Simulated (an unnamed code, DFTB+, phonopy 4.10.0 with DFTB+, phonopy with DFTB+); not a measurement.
# SnBr2 (P-3m1): cheap methods against DFT phonons, part 4 of 4

Aim: how near do cheap force models come to DFT for the phonons of SnBr2 (P-3m1)?

unnamed code; DFT PBEsol, scalar-relativistic, plane waves, PAW (first level; the others are named where they enter).

So far. Step 9 (The two compared: unnamed-code PBEsol and DFTB+ GFN1-xTB): The largest difference on the solved modes is 76.5 cm⁻¹, 46 % of the first level's highest frequency, between 61 and 138 cm⁻¹ as paired by rank.

## 12. Force constants by phonopy, DFTB+ GFN1-xTB (own cell) (continued)

Level of this step: GFN1-xTB tight binding, periodic (phonopy 4.10.0 with DFTB+).

Harmonic thermodynamic functions per atom, summed over the density of states scaled to three modes an atom; melting is ignored. Thermodynamic functions:

```tsv
T (K)	F_vib (meV/atom)	S (J/mol-atom/K)	C_V (J/mol-atom/K)
0	21.96	0	0
50	20.16	8.676	11.37
100	12.81	19.38	19.17
200	-15.66	34.3	23.21
300	-56.51	43.93	24.15
400	-105.8	50.93	24.49
500	-161.5	56.41	24.65
600	-222.4	60.91	24.74
700	-287.6	64.73	24.79
800	-356.4	68.04	24.83
900	-428.5	70.97	24.85
1000	-503.4	73.59	24.87
```

The highest mode goes from 166 cm⁻¹ in the first level to 215 cm⁻¹, in a cell 13.0 % smaller, which alone would push it that way. The imaginary modes of the first level are gone.

## 13. The two compared: unnamed-code PBEsol and DFTB+ GFN1-xTB (own cell)

Modes are paired by rank here, not by symmetry.

Worked out from the results:

```
root-mean-square difference : 50.89 cm⁻¹
largest difference          : 78.04 cm⁻¹
```

The 12 of 51 modes that differ most. Frequencies side by side:

```tsv
q (reciprocal lattice)	mode	unnamed-code PBEsol (cm⁻¹)	DFTB+ GFN1-xTB (own cell) (cm⁻¹)
0 0 0	4	61.21	132.4
0 0 0	5	61.21	132.4
0 0 -0.5	4	64.53	131.6
0 0 -0.5	5	64.53	131.6
0 0.3333 0	4	53.53	126.5
0 0.3333 0	5	66.42	129
0 0.3333 -0.5	4	52.35	129.6
0 0.3333 -0.5	5	67.55	131.6
0.3333 0.3333 0	1	-30.78	42.92
0.3333 0.3333 0	4	53.85	131.9
0.3333 0.3333 -0.5	1	-23.18	41.08
0.3333 0.3333 -0.5	4	56.66	127.8
```

Differences on the mesh leave out the acoustic modes at Γ and count each listed wavevector once.

The largest difference on the solved modes is 78.0 cm⁻¹, 47 % of the first level's highest frequency, between 54 and 132 cm⁻¹ as paired by rank.

## 14. Relaxing the atoms, DFTB+ GFN2-xTB

The cell is kept, and the atoms are brought to rest at this level, so that the force constants belong to its own geometry. Extended tight binding keeps a minimal basis and fitted matrix elements, to save cost against DFT; its parameters were fitted to molecules.

This step: GFN2-xTB tight binding, periodic (DFTB+ 25.1).

File relax.py:

```python
import os
import numpy as np
from ase.io import read, write
from ase.units import Rydberg
from ase.calculators.dftb import Dftb
from ase.constraints import FixSymmetry
from ase.optimize import BFGS

def calculator(label):
    return Dftb(label=label, directory=label, kpts={'size': (6, 6, 4), 'gamma': True}, Hamiltonian_='xTB', Hamiltonian_Method='GFN2-xTB', Hamiltonian_SCCTolerance=1e-8, Hamiltonian_MaxSCCIterations=200, Hamiltonian_Filling='Fermi { Temperature [K] = 300 }', Hamiltonian_Mixer='Broyden { MixingParameter = 0.1 }')

atoms = read('POSCAR')
atoms.set_constraint(FixSymmetry(atoms))
atoms.calc = calculator('relax')
opt = BFGS(atoms, trajectory='relax.traj')
if not opt.run(fmax=0.002, steps=60):
    raise RuntimeError('relaxation not converged')
print('cell', atoms.cell.cellpar().round(4), 'volume per atom', round(atoms.get_volume() / len(atoms), 4))
atoms.set_constraint()
if not os.environ.get('OMPI_COMM_WORLD_RANK', '0').strip('0'):
    write('POSCAR_relaxed', atoms, format='vasp', direct=True, parallel=False)
```

File POSCAR:

```
Sn Br
 1.0000000000000000
     4.2849468120048044    0.0000000000000000   -0.0000000000000000
    -2.1424734060024022    3.7108727930613030    0.0000000000000000
    -0.0000000000000000    0.0000000000000000    6.5313942681367037
 Sn  Br 
   1   2
Direct
  0.0000000000000000  0.0000000000000000  0.4999999999999999
  0.6666666666666667  0.3333333333333334  0.2456447392838265
  0.3333333333333334  0.6666666666666669  0.7543552607161734
```

Launch:

```console
OMP_NUM_THREADS=2 python relax.py
```

The program printed:

```text
Note: The following floating-point exceptions are signalling: IEEE_INVALID_FLAG IEEE_DIVIDE_BY_ZERO IEEE_OVERFLOW_FLAG IEEE_UNDERFLOW_FLAG IEEE_DENORMAL
ERROR STOP
      [clock times left out]
Step          Energy          fmax
BFGS:    0     -295.408296       11.306980
ase.calculators.calculator.CalculationFailed: Calculator "dftb" failed with command "dftb+ > relax.out" failed in <dir> with error code 1
```

The run stopped without converging: “ase.calculators.calculator.CalculationFailed”.

The self-consistent cycle didn't settle within its iterations, so this level gives no phonons.

## 15. The ladder

Results are set side by side.

The reference's highest value is that of its solved modes. Ladder, by row:

```tsv
level	volume (Å³/atom)	highest (cm⁻¹)	mean of the real modes (cm⁻¹)	deepest imaginary point, path included (cm⁻¹; 0: none)	zero-point energy (eV/cell)	CPU time (s)
unnamed-code PBEsol	34.62	165.8	81.3	-45.4	–	277.2
DFTB+ GFN1-xTB	34.62	204	114.2	0	0.06371	–
DFTB+ GFN1-xTB (own cell)	30.12	214.6	118.1	0	0.06593	–
```

The highest mode spans 165.8 to 214.6 cm⁻¹ over the rows.

## 16. Summary of results

```
space group after relaxation                                                     : P-3m1
volume per atom                                                                  : 34.6 Å³
gap on the k-mesh                                                                : 1.78 eV
highest optical zone-centre mode (no LO-TO term) (first level)                   : 151.3 cm⁻¹
lowest mode on the q mesh (acoustic ones at the zone centre apart) (first level) : -30.8 cm⁻¹
highest frequency, unnamed-code PBEsol                                                 : 165.8 cm⁻¹
highest frequency, DFTB+ GFN1-xTB                                                : 204 cm⁻¹
highest frequency, DFTB+ GFN1-xTB (own cell)                                     : 214.6 cm⁻¹
```

**Reading.** In the first level's cell, DFTB+ GFN1-xTB misses unnamed-code PBEsol by 28 % of its highest frequency (root mean square). Each in its own relaxed cell, DFTB+ GFN1-xTB misses unnamed-code PBEsol by 31 % of its highest frequency (root mean square). With unnamed-code PBEsol, SnBr2 is unstable, with a mode at 31i cm⁻¹, and its spectrum reaches 166 cm⁻¹. Imaginary modes count as negative numbers here; near zero a small change of the force constants moves a frequency far, so these shares overstate differences in soft modes and another measure could rank the levels otherwise. Where modes are paired by rank, a crossing of modes can hide larger changes than these shares show. No phonons were obtained from DFTB+ GFN2-xTB. On stability, DFTB+ GFN1-xTB and DFTB+ GFN1-xTB (own cell) disagree with the reference. No LO-TO term was added to the displaced-cell results, so polar modes near Γ lack their splitting. Fitted and semiempirical models are trusted only near the systems that they were fitted to. These are harmonic frequencies at zero temperature: anharmonic shifts and linewidths and thermal expansion are left out. The structure comes from a database and need not be the phase that is stable at ambient conditions.

[Host names and launcher messages were left out of these logs when they were recorded.]

[Logs are printed without paths, hosts, clocks, repeated set-up lines and the standing remarks that a program may print on its own settings, such as how far it seeks lower states.]

[Hosts, paths, dates, database ids (printed as entryN), source tags and the programs' standing remarks are cut or masked in the printed files.]
